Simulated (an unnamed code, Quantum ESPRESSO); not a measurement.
# N (P6_3/mmc): what a setting does to the phonons, part 4 of 6

Wanted: convergence of the phonon frequencies of N (P6_3/mmc).

Quantum ESPRESSO 7.5; DFT LDA, scalar-relativistic, plane waves, PseudoDojo stringent norm-conserving pseudopotentials.

So far. Step 5 (Linear response at Γ): The acoustic modes at Γ come out as far as 1.6 cm⁻¹ from zero, where they should vanish, a small numerical error; the Born charges miss their sum rule by 6.8e-4 e, which is good. The lowest optical mode is imaginary, 70i cm⁻¹, an instability at this level and on this k mesh. Step 6 (Modes with the sum rule): The rule moves no optical mode by more than 0.1 cm⁻¹. The relaxed cell has a = 3.515, c = 6.833 Å (conventional setting).

### Step 12. Response at one wavevector, tr2_ph 1e-18

It starts from a fresh copy of the ground state of step 4.

Contents of ph.in:

```
phonons
&inputph
   prefix = 'x'
   outdir = './tmp'
   fildyn = 's.dyn'
   tr2_ph = 1.0d-18
/
0.499999999988 0.288675135095 0.257227304169
```

The run is started by

```sh
$ OMP_NUM_THREADS=1 mpirun -n 4 ph.x -nk 4 -in ph.in > ph.out
```

The program printed:

```text
[banners, grids, parts of the stress and lines that vanish by symmetry left out]
[banner, memory and clock lines left out]
Program PHONON v.7.5

[...]
Exchange-correlation= PW
                           (   1   4   0   0   0   0   0)
[...]
kinetic-energy cutoff     =      84.0000  Ry
     charge density cutoff     =     336.0000  Ry
     Exchange-correlation= PW
                           (   1   4   0   0   0   0   0)
[...]
24 Sym. Ops., with inversion, found
[...]
number of k points=    78
[...]
End of band structure calculation
[...]
highest occupied, lowest unoccupied level (ev):    -4.2143    2.1017
[...]
kinetic-energy cut-off    =      84.0000  Ry
     charge density cut-off    =     336.0000  Ry
     convergence threshold     =      1.0E-18
[...]
Exchange-correlation= PW
                           (   1   4   0   0   0   0   0)
[...]
End of self-consistent calculation
     Convergence has been achieved
     Representation #   5 modes #   9  10
[...]
End of self-consistent calculation
     Convergence has been achieved
     Representation #   6 modes #  11  12
[...]
End of self-consistent calculation
     Convergence has been achieved
[...]
q = (    0.500000000   0.288675135   0.257227304 )
[...]
freq (    1) =      -1.521319 [THz] =     -50.745731 [cm-1]
     freq (    2) =      -1.521319 [THz] =     -50.745731 [cm-1]
     freq (    3) =       0.707587 [THz] =      23.602555 [cm-1]
     freq (    4) =       0.707587 [THz] =      23.602555 [cm-1]
     freq (    5) =       1.845471 [THz] =      61.558288 [cm-1]
     freq (    6) =       1.845471 [THz] =      61.558288 [cm-1]
     freq (    7) =       2.992781 [THz] =      99.828440 [cm-1]
     freq (    8) =       2.992781 [THz] =      99.828440 [cm-1]
     freq (    9) =       3.064935 [THz] =     102.235216 [cm-1]
     freq (   10) =       3.064935 [THz] =     102.235216 [cm-1]
     freq (   11) =      70.822188 [THz] =    2362.373920 [cm-1]
     freq (   12) =      70.822188 [THz] =    2362.373920 [cm-1]
 **************************************************************************
```

The highest mode lies at 2362.4 cm⁻¹, +0.0 from the run before, and the lowest at 50.8i cm⁻¹; 58 response iterations.

### Step 13. Response at one wavevector, tr2_ph 1e-20

It starts from a fresh copy of the ground state of step 4.

Edit ph.in of step 12 so:

```diff
@@ -5,3 +5,3 @@
    fildyn = 's.dyn'
-   tr2_ph = 1.0d-18
+   tr2_ph = 1.0d-20
 /
```

The program printed:

```text
[banners, grids, parts of the stress and lines that vanish by symmetry left out]
[banner, memory and clock lines left out]
Program PHONON v.7.5

[...]
Exchange-correlation= PW
                           (   1   4   0   0   0   0   0)
[...]
kinetic-energy cutoff     =      84.0000  Ry
     charge density cutoff     =     336.0000  Ry
     Exchange-correlation= PW
                           (   1   4   0   0   0   0   0)
[...]
24 Sym. Ops., with inversion, found
[...]
number of k points=    78
[...]
End of band structure calculation
[...]
highest occupied, lowest unoccupied level (ev):    -4.2143    2.1017
[...]
kinetic-energy cut-off    =      84.0000  Ry
     charge density cut-off    =     336.0000  Ry
     convergence threshold     =      1.0E-20
[...]
Exchange-correlation= PW
                           (   1   4   0   0   0   0   0)
[...]
End of self-consistent calculation
     Convergence has been achieved
     Representation #   5 modes #   9  10
[...]
End of self-consistent calculation
     Convergence has been achieved
     Representation #   6 modes #  11  12
[...]
End of self-consistent calculation
     Convergence has been achieved
[...]
q = (    0.500000000   0.288675135   0.257227304 )
[...]
freq (    1) =      -1.521319 [THz] =     -50.745731 [cm-1]
     freq (    2) =      -1.521319 [THz] =     -50.745731 [cm-1]
     freq (    3) =       0.709097 [THz] =      23.652927 [cm-1]
     freq (    4) =       0.709097 [THz] =      23.652927 [cm-1]
     freq (    5) =       1.845017 [THz] =      61.543159 [cm-1]
     freq (    6) =       1.845017 [THz] =      61.543159 [cm-1]
     freq (    7) =       2.992781 [THz] =      99.828440 [cm-1]
     freq (    8) =       2.992781 [THz] =      99.828440 [cm-1]
     freq (    9) =       3.065047 [THz] =     102.238961 [cm-1]
     freq (   10) =       3.065047 [THz] =     102.238961 [cm-1]
     freq (   11) =      70.822200 [THz] =    2362.374299 [cm-1]
     freq (   12) =      70.822200 [THz] =    2362.374299 [cm-1]
 **************************************************************************
```

The highest mode lies at 2362.4 cm⁻¹, +0.0 from the run before, and the lowest at 50.8i cm⁻¹; 63 response iterations.

### Step 14. The series together: tr2_ph

No sum rule. Series, by row:

```csv
tr2_ph,mode 1 (cm⁻¹),mode 2 (cm⁻¹),mode 3 (cm⁻¹),mode 4 (cm⁻¹),mode 5 (cm⁻¹),mode 6 (cm⁻¹),mode 7 (cm⁻¹),mode 8 (cm⁻¹),mode 9 (cm⁻¹),mode 10 (cm⁻¹),mode 11 (cm⁻¹),mode 12 (cm⁻¹),pressure (GPa)
1.00e-8,-851.4,-851.4,-595.3,-595.3,-487.9,-487.9,218.2,218.2,776.6,776.6,2335,2335,0
1.00e-10,-379.3,-379.3,-251.8,-251.8,-183.2,-183.2,-105.8,-105.8,205.3,205.3,2357,2357,0
1.00e-12,-57.12,-57.12,-33.82,-33.82,54.18,54.18,75.01,75.01,130.4,130.4,2362,2362,0
1.00e-14,-50.7,-50.7,-13.04,-13.04,60.02,60.02,100.4,100.4,102.4,102.4,2362,2362,0
1.00e-16,-50.98,-50.98,25.21,25.21,61.81,61.81,100,100,102.2,102.2,2362,2362,0
1.00e-18,-50.75,-50.75,23.6,23.6,61.56,61.56,99.83,99.83,102.2,102.2,2362,2362,0
1.00e-20,-50.75,-50.75,23.65,23.65,61.54,61.54,99.83,99.83,102.2,102.2,2362,2362,0
```

Shifts of the modes along the series. Frequency less that of the tightest run against log10 tr2_ph:

| log10 tr2_ph | mode 3 (cm⁻¹) | mode 5 (cm⁻¹) | mode 7 (cm⁻¹) | mode 9 (cm⁻¹) | mode 11 (cm⁻¹) |
| --- | --- | --- | --- | --- | --- |
| -20.00 | 0 | 0 | 0 | 0 | 0 |
| -18.00 | -0.05 | 0.02 | 0 | 0 | 0 |
| -16.00 | 1.56 | 0.27 | 0.22 | -0.07 | 0 |
| -14.00 | -36.7 | -1.52 | 0.53 | 0.13 | -0.07 |
| -12.00 | -57.5 | -7.36 | -24.8 | 28.1 | -0.25 |
| -10.00 | -275 | -245 | -206 | 103 | -5.4 |
| -8.00 | -619 | -549 | 118 | 674 | -26.9 |

The modes lie up to 800.7 cm⁻¹ from the reference run of the series, and 0.05 cm⁻¹ in the run next to it.

### Step 15. Self-consistent run for the response, k mesh 2×2×1

The response is a sum over the zone, so the k mesh is scanned at a fixed cell.

Contents of scf.in:

```
&control
   calculation = 'scf'
   prefix = 'x'
   outdir = './tmp'
   pseudo_dir = './pseudo'
   tprnfor = .true.
   tstress = .true.
/
&system
   ibrav = 0
   nat = 4
   ntyp = 1
   ecutwfc = 84.0
   occupations = 'fixed'
   nbnd = 12
/
&electrons
   conv_thr = 1.0d-12
   mixing_beta = 0.7
   electron_maxstep = 100
/
ATOMIC_SPECIES
 N      14.0070  N.upf
CELL_PARAMETERS angstrom
     3.515473565    0.000000000    0.000000000
    -1.757736785    3.044489412    0.000000000
     0.000000000    0.000000000    6.833398920
ATOMIC_POSITIONS crystal
 N      0.333333333   0.666666667   0.330337501
 N      0.333333333   0.666666667   0.169662499
 N      0.666666667   0.333333333   0.830337501
 N      0.666666667   0.333333333   0.669662499
K_POINTS automatic
 2 2 1 0 0 0
```

The run is started by

```sh
$ OMP_NUM_THREADS=1 mpirun -n 4 pw.x -nk 2 -in scf.in > scf.out
```

The program printed:

```text
[banners, grids, parts of the stress and lines that vanish by symmetry left out]
[banner, memory and clock lines left out]
Program PWSCF v.7.5

[...]
kinetic-energy cutoff     =      84.0000  Ry
     charge density cutoff     =     336.0000  Ry
     scf convergence threshold =      1.0E-12
[...]
Exchange-correlation= SLA  PW   NOGX NOGC
                           (   1   4   0   0   0   0   0)
[...]
24 Sym. Ops., with inversion, found (12 have fractional translation)
[...]
number of k points=     2
[...]
End of self-consistent calculation
[...]
highest occupied, lowest unoccupied level (ev):    -4.1826    2.1251
!    total energy              =     -82.80547552 Ry
[...]
convergence has been achieved in   9 iterations
[...]
atom    1 type  1   force =     0.00000000    0.00000000   -0.01139079
     atom    2 type  1   force =     0.00000000   -0.00000000    0.01139079
     atom    3 type  1   force =     0.00000000   -0.00000000   -0.01139079
     atom    4 type  1   force =     0.00000000    0.00000000    0.01139079
     Total force =     0.022782     Total SCF correction =     0.000001
[...]
total   stress  (Ry/bohr**3)                   (kbar)     P=        3.68
[...]
XML data file, charge density, pseudopotentials, collected wavefunctions
```

### Step 16. Response at one wavevector, k mesh 2×2×1

It starts from a fresh copy of the ground state of step 15.

Edit ph.in of step 13 so:

```diff
@@ -5,3 +5,3 @@
    fildyn = 's.dyn'
-   tr2_ph = 1.0d-20
+   tr2_ph = 1.0d-18
 /
```

The run is started by

```sh
$ OMP_NUM_THREADS=1 mpirun -n 4 ph.x -nk 2 -in ph.in > ph.out
```

The program printed:

```text
[banners, grids, parts of the stress and lines that vanish by symmetry left out]
[banner, memory and clock lines left out]
Program PHONON v.7.5

[...]
Exchange-correlation= PW
                           (   1   4   0   0   0   0   0)
[...]
kinetic-energy cutoff     =      84.0000  Ry
     charge density cutoff     =     336.0000  Ry
     Exchange-correlation= PW
                           (   1   4   0   0   0   0   0)
[...]
24 Sym. Ops., with inversion, found
[...]
number of k points=     6
[...]
End of band structure calculation
[...]
highest occupied, lowest unoccupied level (ev):    -4.1826    2.1251
[...]
kinetic-energy cut-off    =      84.0000  Ry
     charge density cut-off    =     336.0000  Ry
     convergence threshold     =      1.0E-18
[...]
Exchange-correlation= PW
                           (   1   4   0   0   0   0   0)
[...]
End of self-consistent calculation
     Convergence has been achieved
     Representation #   5 modes #   9  10
[...]
End of self-consistent calculation
     Convergence has been achieved
     Representation #   6 modes #  11  12
[...]
End of self-consistent calculation
     Convergence has been achieved
[...]
q = (    0.500000000   0.288675135   0.257227304 )
[...]
freq (    1) =      -0.886555 [THz] =     -29.572305 [cm-1]
     freq (    2) =      -0.886555 [THz] =     -29.572305 [cm-1]
     freq (    3) =       1.526739 [THz] =      50.926533 [cm-1]
     freq (    4) =       1.526739 [THz] =      50.926533 [cm-1]
     freq (    5) =       3.743064 [THz] =     124.855187 [cm-1]
     freq (    6) =       3.743064 [THz] =     124.855187 [cm-1]
     freq (    7) =       4.117549 [THz] =     137.346641 [cm-1]
     freq (    8) =       4.117549 [THz] =     137.346641 [cm-1]
     freq (    9) =       4.365680 [THz] =     145.623404 [cm-1]
     freq (   10) =       4.365680 [THz] =     145.623404 [cm-1]
     freq (   11) =      70.623769 [THz] =    2355.755361 [cm-1]
     freq (   12) =      70.623769 [THz] =    2355.755361 [cm-1]
 **************************************************************************
```

### Step 17. Ground state, k mesh 3×3×2

Edit scf.in of step 15 so:

```diff
@@ -33,2 +33,2 @@
 K_POINTS automatic
- 2 2 1 0 0 0
+ 3 3 2 0 0 0
```

The run is started by

```sh
$ OMP_NUM_THREADS=1 mpirun -n 4 pw.x -nk 4 -in scf.in > scf.out
```

The program printed:

```text
[banners, grids, parts of the stress and lines that vanish by symmetry left out]
[banner, memory and clock lines left out]
Program PWSCF v.7.5

[...]
kinetic-energy cutoff     =      84.0000  Ry
     charge density cutoff     =     336.0000  Ry
     scf convergence threshold =      1.0E-12
[...]
Exchange-correlation= SLA  PW   NOGX NOGC
                           (   1   4   0   0   0   0   0)
[...]
24 Sym. Ops., with inversion, found (12 have fractional translation)
[...]
number of k points=     6
[...]
End of self-consistent calculation
[...]
highest occupied, lowest unoccupied level (ev):    -4.2137    2.1098
!    total energy              =     -82.81255376 Ry
[...]
convergence has been achieved in   9 iterations
[...]
atom    1 type  1   force =     0.00000000    0.00000000   -0.00016926
     atom    2 type  1   force =     0.00000000    0.00000000    0.00016926
     atom    3 type  1   force =     0.00000000   -0.00000000   -0.00016926
     atom    4 type  1   force =     0.00000000   -0.00000000    0.00016926
     Total force =     0.000339     Total SCF correction =     0.000001
[...]
total   stress  (Ry/bohr**3)                   (kbar)     P=        0.05
[...]
XML data file, charge density, pseudopotentials, collected wavefunctions
```

### Step 18. Response at one wavevector, k mesh 3×3×2

It starts from a fresh copy of the ground state of step 17.

ph.in is that of step 16.

The run is started by

```sh
$ OMP_NUM_THREADS=1 mpirun -n 4 ph.x -nk 4 -in ph.in > ph.out
```

The program printed:

```text
[banners, grids, parts of the stress and lines that vanish by symmetry left out]
[banner, memory and clock lines left out]
Program PHONON v.7.5

[...]
Exchange-correlation= PW
                           (   1   4   0   0   0   0   0)
[...]
kinetic-energy cutoff     =      84.0000  Ry
     charge density cutoff     =     336.0000  Ry
     Exchange-correlation= PW
                           (   1   4   0   0   0   0   0)
[...]
24 Sym. Ops., with inversion, found
[...]
number of k points=    16
[...]
End of band structure calculation
[...]
highest occupied, lowest unoccupied level (ev):    -4.2137    2.1098
[...]
kinetic-energy cut-off    =      84.0000  Ry
     charge density cut-off    =     336.0000  Ry
     convergence threshold     =      1.0E-18
[...]
Exchange-correlation= PW
                           (   1   4   0   0   0   0   0)
[...]
End of self-consistent calculation
     Convergence has been achieved
     Representation #   5 modes #   9  10
[...]
End of self-consistent calculation
     Convergence has been achieved
     Representation #   6 modes #  11  12
[...]
End of self-consistent calculation
     Convergence has been achieved
[...]
q = (    0.500000000   0.288675135   0.257227304 )
[...]
freq (    1) =      -1.486858 [THz] =     -49.596256 [cm-1]
     freq (    2) =      -1.486858 [THz] =     -49.596256 [cm-1]
     freq (    3) =       0.755129 [THz] =      25.188401 [cm-1]
     freq (    4) =       0.755129 [THz] =      25.188401 [cm-1]
     freq (    5) =       1.877351 [THz] =      62.621685 [cm-1]
     freq (    6) =       1.877351 [THz] =      62.621685 [cm-1]
     freq (    7) =       3.008417 [THz] =     100.349990 [cm-1]
     freq (    8) =       3.008417 [THz] =     100.349990 [cm-1]
     freq (    9) =       3.078575 [THz] =     102.690200 [cm-1]
     freq (   10) =       3.078575 [THz] =     102.690200 [cm-1]
     freq (   11) =      70.822036 [THz] =    2362.368842 [cm-1]
     freq (   12) =      70.822036 [THz] =    2362.368842 [cm-1]
 **************************************************************************
```

### Step 19. Self-consistent run for the response, k mesh 4×4×3

Edit scf.in of step 17 so:

```diff
@@ -33,2 +33,2 @@
 K_POINTS automatic
- 3 3 2 0 0 0
+ 4 4 3 0 0 0
```

The run is started by

```sh
$ OMP_NUM_THREADS=1 mpirun -n 4 pw.x -nk 4 -in scf.in > scf.out
```

The program printed:

```text
[banners, grids, parts of the stress and lines that vanish by symmetry left out]
[banner, memory and clock lines left out]
Program PWSCF v.7.5

[...]
kinetic-energy cutoff     =      84.0000  Ry
     charge density cutoff     =     336.0000  Ry
     scf convergence threshold =      1.0E-12
[...]
Exchange-correlation= SLA  PW   NOGX NOGC
                           (   1   4   0   0   0   0   0)
[...]
24 Sym. Ops., with inversion, found (12 have fractional translation)
[...]
number of k points=     8
[...]
End of self-consistent calculation
[...]
highest occupied, lowest unoccupied level (ev):    -4.2143    2.1017
!    total energy              =     -82.81262903 Ry
[...]
convergence has been achieved in   9 iterations
[...]
atom    1 type  1   force =    -0.00000000   -0.00000000    0.00001573
     atom    2 type  1   force =     0.00000000    0.00000000   -0.00001573
     atom    3 type  1   force =     0.00000000   -0.00000000    0.00001573
     atom    4 type  1   force =     0.00000000    0.00000000   -0.00001573
     Total force =     0.000031     Total SCF correction =     0.000000
[...]
total   stress  (Ry/bohr**3)                   (kbar)     P=       -0.02
[...]
XML data file, charge density, pseudopotentials, collected wavefunctions
```

### Step 20. Response at one wavevector, k mesh 4×4×3

It starts from a fresh copy of the ground state of step 19.

ph.in is that of step 18.

The run is started by

```sh
$ OMP_NUM_THREADS=1 mpirun -n 4 ph.x -nk 4 -in ph.in > ph.out
```

The program printed:

```text
[banners, grids, parts of the stress and lines that vanish by symmetry left out]
[banner, memory and clock lines left out]
Program PHONON v.7.5

[...]
Exchange-correlation= PW
                           (   1   4   0   0   0   0   0)
[...]
kinetic-energy cutoff     =      84.0000  Ry
     charge density cutoff     =     336.0000  Ry
     Exchange-correlation= PW
                           (   1   4   0   0   0   0   0)
[...]
24 Sym. Ops., with inversion, found
[...]
number of k points=    28
[...]
End of band structure calculation
[...]
highest occupied, lowest unoccupied level (ev):    -4.2143    2.1017
[...]
kinetic-energy cut-off    =      84.0000  Ry
     charge density cut-off    =     336.0000  Ry
     convergence threshold     =      1.0E-18
[...]
Exchange-correlation= PW
                           (   1   4   0   0   0   0   0)
[...]
End of self-consistent calculation
     Convergence has been achieved
     Representation #   5 modes #   9  10
[...]
End of self-consistent calculation
     Convergence has been achieved
     Representation #   6 modes #  11  12
[...]
End of self-consistent calculation
     Convergence has been achieved
[...]
q = (    0.500000000   0.288675135   0.257227304 )
[...]
freq (    1) =      -1.520167 [THz] =     -50.707320 [cm-1]
     freq (    2) =      -1.520167 [THz] =     -50.707320 [cm-1]
     freq (    3) =       0.709378 [THz] =      23.662305 [cm-1]
     freq (    4) =       0.709378 [THz] =      23.662305 [cm-1]
     freq (    5) =       1.846866 [THz] =      61.604833 [cm-1]
     freq (    6) =       1.846866 [THz] =      61.604833 [cm-1]
     freq (    7) =       2.993245 [THz] =      99.843895 [cm-1]
     freq (    8) =       2.993245 [THz] =      99.843895 [cm-1]
     freq (    9) =       3.065146 [THz] =     102.242269 [cm-1]
     freq (   10) =       3.065146 [THz] =     102.242269 [cm-1]
     freq (   11) =      70.822243 [THz] =    2362.375726 [cm-1]
     freq (   12) =      70.822243 [THz] =    2362.375726 [cm-1]
 **************************************************************************
```

### Step 21. Response at one wavevector, k mesh 6×6×4

It starts from a fresh copy of the ground state of step 4.

ph.in is that of step 20.

The program printed:

```text
[banners, grids, parts of the stress and lines that vanish by symmetry left out]
[banner, memory and clock lines left out]
Program PHONON v.7.5

[...]
Exchange-correlation= PW
                           (   1   4   0   0   0   0   0)
[...]
kinetic-energy cutoff     =      84.0000  Ry
     charge density cutoff     =     336.0000  Ry
     Exchange-correlation= PW
                           (   1   4   0   0   0   0   0)
[...]
24 Sym. Ops., with inversion, found
[...]
number of k points=    78
[...]
End of band structure calculation
[...]
highest occupied, lowest unoccupied level (ev):    -4.2143    2.1017
[...]
kinetic-energy cut-off    =      84.0000  Ry
     charge density cut-off    =     336.0000  Ry
     convergence threshold     =      1.0E-18
[...]
Exchange-correlation= PW
                           (   1   4   0   0   0   0   0)
[...]
End of self-consistent calculation
     Convergence has been achieved
     Representation #   5 modes #   9  10
[...]
End of self-consistent calculation
     Convergence has been achieved
     Representation #   6 modes #  11  12
[...]
End of self-consistent calculation
     Convergence has been achieved
[...]
q = (    0.500000000   0.288675135   0.257227304 )
[...]
freq (    1) =      -1.521319 [THz] =     -50.745731 [cm-1]
     freq (    2) =      -1.521319 [THz] =     -50.745731 [cm-1]
     freq (    3) =       0.707587 [THz] =      23.602555 [cm-1]
     freq (    4) =       0.707587 [THz] =      23.602555 [cm-1]
     freq (    5) =       1.845471 [THz] =      61.558288 [cm-1]
     freq (    6) =       1.845471 [THz] =      61.558288 [cm-1]
     freq (    7) =       2.992781 [THz] =      99.828440 [cm-1]
     freq (    8) =       2.992781 [THz] =      99.828440 [cm-1]
     freq (    9) =       3.064935 [THz] =     102.235216 [cm-1]
     freq (   10) =       3.064935 [THz] =     102.235216 [cm-1]
     freq (   11) =      70.822188 [THz] =    2362.373920 [cm-1]
     freq (   12) =      70.822188 [THz] =    2362.373920 [cm-1]
 **************************************************************************
```

The highest mode lies at 2362.4 cm⁻¹, -0.0 from the run before, and the lowest at 50.8i cm⁻¹.

[end of part 4 of 6]

[Host names and launcher messages were left out of these logs when they were recorded.]

[Logs are printed without paths, hosts, clocks, repeated set-up lines and the standing remarks that a program may print on its own settings, such as how far it seeks lower states.]

[Hosts, paths, dates, database ids (printed as entryN), source tags and the programs' standing remarks are cut or masked in the printed files.]
